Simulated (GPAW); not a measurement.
**AlP (F-43m): refractive index against wavelength**

The refractive index of AlP (F-43m) below the direct gap (3.16 eV on the mesh) is read from one computed spectrum, n = √(Re ε).

It takes space group F-43m (No. 216, cubic). Conventional cell: a = 5.451 Å, b = 5.451 Å, c = 5.451 Å, α = 90.00°, β = 90.00°, γ = 90.00°. P on site c has 4 Al at 2.36 Å as nearest neighbours. Around Al on site a lie 4 P at 2.36 Å.

Method: GPAW 26.7.0, LDA, RPA, k-mesh 11×11×11, local fields up to 50 eV, Lorentzian half width 0.15 eV.

Launch of the response step: `OMP_NUM_THREADS=1 python df.py`. The run took 23 s, its band step included, on 1 thread of Arm Neoverse V2, on a shared host.

```tsv
wavelength (nm)	photon energy E (eV)	n
2000	0.620	2.8498
1550	0.800	2.8641
1310	0.946	2.8788
1064	1.165	2.9062
850	1.459	2.9544
700	1.771	?
633	1.959	3.0758
```

In the single-oscillator model n² − 1 = E₀E_d/(E₀² − E²), so 1/(n² − 1) = E₀/E_d − E²/(E₀E_d) is linear in E².

Working, on the rows shown:

| x = E² (eV²) | y = 1/(n² − 1) |
| --- | --- |
| 0.384302 | 0.140423 |
| 0.639837 | 0.13883 |
| 0.895757 | 0.137221 |
| 1.35784 | 0.1343 |
| 2.12762 | 0.129392 |
| 3.83641 | 0.118196 |

Means: x̄ = 1.5403, ȳ = 0.13306. Σ(x − x̄)(y − ȳ) = -0.0529, Σ(x − x̄)² = 8.213. Slope = -0.0529 / 8.213 = -0.006441; intercept = ȳ − slope · x̄ = 0.14298. Turned back into n, the line misses the rows shown by at most 0.0012.

Question: Predict the last column of the withheld row from the fit.

Answer: At x = 3.1372 the line gives y = 0.12277, that is 3.0241. The run gave 3.0234, so the interpolation is off by 0.00067, 0.3 % of the range in the table.

Refitted with all rows, the slope is -0.006433 and the intercept 0.14298. These give E₀ = √(intercept/−slope) = 4.71 eV and E_d = E₀/intercept = 33.0 eV; E₀ is 1.5 times the direct gap. The electronic limit at long wavelengths, without lattice vibrations, is n = √(1 + 1/intercept) = 2.827. The cell comes from an older database entry, whose edges can be off by a per cent or so. Excitons are left out; LDA gaps are as a rule too small. The values come from a sum over the points of one k-mesh and carry its error, which grows as the direct gap shrinks.

[Logs are printed without paths, hosts, clocks, repeated set-up lines and the standing remarks that a program may print on its own settings, such as how far it seeks lower states.]
